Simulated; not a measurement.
# NaF (Villiaumite, Fm-3m): phonons and vibrational spectra, part 2 of 2

Aim: the vibrations of NaF (Villiaumite, Fm-3m), their spectra, and whether the structure is stable.

DFT PBEsol, scalar-relativistic, plane waves, PAW.

So far. Step 3 (Relaxing to small forces for the phonons): The forces vanish by symmetry and the pressure is 0.005 GPa, within the tolerances set. The cell now holds 12.40 Å³/atom. The relaxed cell has a = 4.629 Å (conventional setting).

The database entry behind the starting cell differs from later determinations by our own check (0.1 to 0.3 % short, probably kX units), so it need not match the best structure at ambient conditions.

### 4. Linear response at the zone centre

The zone centre is the only wavevector solved here; it holds the modes that light can see, as far as symmetry allows. The response to a homogeneous field gives the Born charges and the dielectric tensor.

Contents of input.yaml:

```yaml
crystal:
  lattice:
    - [0.0, 2.3144574993, 2.3144574993]
    - [2.3144574993, 0.0, 2.3144574993]
    - [2.3144574993, 2.3144574993, 0.0]
  atoms:
    - { symbol: Na, position: [0.0, 0.0, 0.0] }
    - { symbol: F, position: [0.5, 0.5, 0.5] }
kpoints:
  mp_grid: { grid: [8, 8, 8] }
hamiltonian:
  xc: pbesol
scf:
  occupations: { method: fixed }
output:
  eigenvalues: true
phonons:
  method: dfpt
  dielectric: true
  rigid_motions: translations
```

Run with:

```sh
$ dft run input.yaml --threads 4 --pin off --max-ram 7168MiB --backend cpu --events-out ev --progress --plain --runs-dir out
```

Numbers of over 12 decimals in the logs are rounded to 6 here.

Log:

```text
[...]
Crystal: 2 atoms, lattice volume = 24.796 Å³
Basis set: ecut = 420 eV, 531 PW (Γ), exchange–correlation on 48×48×48 points (8 copies of the dense FFT grid, shifted against one another)
Bands: 12, of which v1, the nominal top of the filled ones, is band 8 counted from 1 (7 counted from 0)
Symmetry: 48 space group operations
k-points: 59 of 512 (irreducible under 8 space group operations, time reversal used)
[...]
SCF iter   1: F=—  HF=-2278.929766 eV  |F-HF|=—  |Δ(HF+E_count)|=         —  Δρ=1.16e-2  dr2=2.02e-2  ethr=1.77e-3  ⟨swp⟩=4.6  Hψ=3437  notcnv=0  defer=111
[...]
SCF iter   8: F=-2278.922442 eV  HF=-2278.922442 eV  |F-HF|=4.55e-13  |Δ(HF+E_count)|=  2.86e-11  Δρ=3.25e-8  dr2=1.72e-13  ethr=1.00e-12  ⟨swp⟩=6.9  Hψ=3692  notcnv=0
SCF 1 converged in 8 iterations: F = -2278.922442 eV  dr2 = 1.72e-13
[...]
DFPT response loops at Γ: preconditioner auto → none (the input reference at scf.mixing.eps_inf says where Resta's filter doesn't serve); β = 0.50; Broyden in place of MSR1
SCF converged after 8 iterations
Free energy (F): -2278.922442 eV
[...]
Internal energy: -2278.922442 eV  (E = F + TS)
E sigma→0 (E₀):  -2278.922442 eV
Fermi energy:    0.951024 eV
[...]
--- Band table (eV; the first three rows and the last of 59) ---
  k-point 0: bands = [... 4 lower, -17.8107, 0.9510, 0.9510, 0.9510, 7.1501, 19.8067, 19.8067, 19.8067]
  k-point 1: bands = [... 4 lower, -17.6027, 0.6492, 0.9126, 0.9126, 7.7002, 18.0346, 20.0478, 20.0478]
  k-point 2: bands = [... 4 lower, -17.3279, 0.0371, 0.8208, 0.8208, 9.0205, 15.9453, 20.5841, 20.5841]
  k-point 58: bands = [... 4 lower, -17.3659, 0.0602, 0.0602, 0.3704, 14.0120, 14.0120, 16.1396, 17.7683]
--- Phonons (Γ-DFPT): 2 representative perturbations + reference, on 59 of 512 k-points (Σ response iterations 7) ---
  k mesh reduced under 8 symmetry operations, with k and −k counted as one. Each operation leaves every solved perturbation unchanged. A smaller set is not considered because the run solves the response to a homogeneous field
  ASR residual: 2.368e-5 → 0.000e0 eV/Å²; symmetrization residual: 9.012e-7 eV/Å²
  ASR residual per site (eV/Å²): 2.37e-5 1.58e-6
  Γ frequencies (cm⁻¹): 0.00 0.00 0.00 239.44 239.44 239.44
  ε∞ (high-frequency dielectric tensor):
        1.895076    -0.000000     0.000000
        0.000000     1.895076    -0.000000
        0.000000     0.000000     1.895076
  ε⁰ (static dielectric tensor: ions relaxed, cell fixed):
        5.303373     0.000000    -0.000000
        0.000000     5.303373    -0.000000
       -0.000000    -0.000000     5.303373
  ε⁰ − ε∞ (ionic part):
        3.408297     0.000000    -0.000000
        0.000000     3.408297    -0.000000
       -0.000000    -0.000000     3.408297
  softest optical mode at Γ: 239.44 cm⁻¹; the repairs (sum rule, projections) moved no ω² at Γ by more than (0.60 cm⁻¹)²
  Born effective charges Z* (e; rows j = field, columns β = displacement):
    site 0:
         1.01205    0.00000   -0.00000
         0.00000    1.01205    0.00000
         0.00000   -0.00000    1.01205
    site 1:
        -1.01205   -0.00000    0.00000
         0.00000   -1.01205   -0.00000
         0.00000    0.00000   -1.01205
  Z* charge neutrality: 3.874e-5 e pre-enforcement
  k-mesh period / interband length: 26.2 Å / 0.88 Å = 29.80 at k = (0.0000, 0.0000, 0.0000), direct gap 6.199 eV — 14 or more, which is no proof of convergence
  optical modes at Γ without the LO–TO term, one row a degenerate level:
      ω (cm⁻¹)  modes    IR ((D/Å)²/amu)
        239.44      3             6.8149
  optical modes at Γ + LO–TO along q̂ = [1.0000, 0.0000, 0.0000]:
      ω (cm⁻¹)  modes    IR ((D/Å)²/amu)
        239.44      2             4.5433
        400.55      1             2.2716
  optical modes at Γ + LO–TO along q̂ = [0.0000, 1.0000, 0.0000]:
      ω (cm⁻¹)  modes    IR ((D/Å)²/amu)
        239.44      2             4.5433
        400.55      1             2.2716
  optical modes at Γ + LO–TO along q̂ = [0.0000, 0.0000, 1.0000]:
      ω (cm⁻¹)  modes    IR ((D/Å)²/amu)
        239.44      2             4.5433
        400.55      1             2.2716
```

The job ended after 1.9 s (4 threads of Arm Neoverse V2, shared host; peak memory 0.34 GiB; 6.5 s of CPU time).

This step gave:

| Item | Value |
| --- | --- |
| sum-rule residual before enforcement | 2.37e-5 eV/Å² |
| miss of the charge sum rule | 3.87e-5 e |
| point group | m-3m |
| highest optical mode at the zone centre (no LO-TO term) | 239.4 cm⁻¹ |
| lowest optical zone-centre mode | 239.4 cm⁻¹ |
| mean high-frequency dielectric constant | 1.895 |
| largest Born charge (third of the trace) | 1.012 e |
| mean static dielectric constant | 5.303 |
| top of the zone-centre spectrum with the field | 400.6 cm⁻¹ |

Without the LO-TO term. Patterns of degenerate modes are one choice out of their space. The modes at Γ (shares of kinetic energy by element, %):

```tsv
mode	frequency (cm⁻¹)	symmetry	Na %	F %
1	0.0	acoustic	55	45
2	0.0	acoustic	55	45
3	0.0	acoustic	55	45
4	239.4	T1u	45	55
5	239.4	T1u	45	55
6	239.4	T1u	45	55
```

Displacements in mode 5 (239.4 cm⁻¹), the largest set to 1:
```
Na1  0.00  0.00 -0.83
F2   0.00  0.00  1.00
```

Optical modes at the zone centre, without and with the macroscopic field of the longitudinal modes; each column is sorted by frequency, so a row need not hold one and the same mode. Modes with and without the field, by row:

```tsv
rank among optical modes	no field (cm⁻¹)	q along (1, 0, 0) (cm⁻¹)
1	239.4	239.4
2	239.4	239.4
3	239.4	400.6
```

Born charge (rows field, columns displacement) (e), principal values of the symmetric part by kind of site:

```tsv
atom	atoms with these values	low	middle	high	mean
Na1	1	1.01	1.01	1.01	1.01
F2	1	-1.01	-1.01	-1.01	-1.01
```

In full for Na1:

```
1.01 0.00 0.00
0.00 1.01 0.00
0.00 0.00 1.01
```

High-frequency dielectric tensor:

```
1.90 0.00 0.00
0.00 1.90 0.00
0.00 0.00 1.90
```

Static dielectric tensor (ions relaxed, fixed cell):

```
5.30 0.00 0.00
0.00 5.30 0.00
0.00 0.00 5.30
```

Transverse modes. Lines of the infrared spectrum (strongest = 100):

```tsv
position (cm⁻¹)	label	relative intensity
239	T1u	100
```

Before it was imposed, the acoustic sum rule was missed by 2.4e-5 eV/Å² and the charge sum rule by 3.9e-5 e. Small misses are needed for a sound result but don't prove that mesh and cutoff are converged. The lowest optical mode is real, 239 cm⁻¹.

### 5. Summary of results

```
space group after relaxation (within 0.01 Å)            : Fm-3m
volume per atom                                         : 12.4 Å³
gap on the k-mesh                                       : 6.20 eV
highest optical mode at the zone centre (no LO-TO term) : 239 cm⁻¹
top of the zone-centre spectrum with the field          : 401 cm⁻¹
lowest optical zone-centre mode                         : 239 cm⁻¹
mean high-frequency dielectric constant                 : 1.90
mean static dielectric constant                         : 5.30
largest Born charge (third of the trace)                : 1.01 e
imaginary modes at Γ (the only wavevector solved)       : none
```

In words: The structure is stable against zone-centre distortions, since no mode there is imaginary; other wavevectors were not solved, so zone-boundary instabilities are untested. Without the field, the optical modes at Γ form one degenerate level at 239 cm⁻¹. No dispersion was computed. With the macroscopic field of the longitudinal modes the top of the zone-centre spectrum lies at 401 cm⁻¹, against 239 cm⁻¹ without it. Lattice motion raises the mean dielectric constant from 1.895 to 5.303. The strongest infrared line is at 239 cm⁻¹. These are harmonic frequencies at zero temperature: anharmonic shifts, linewidths and thermal expansion are left out.

[Logs are printed without paths, hosts, clocks, repeated set-up lines and the standing remarks that a program may print on its own settings, such as how far it seeks lower states.]

[Hosts, paths, dates, database ids (printed as entryN), source tags and the programs' standing remarks are cut or masked in the printed files.]
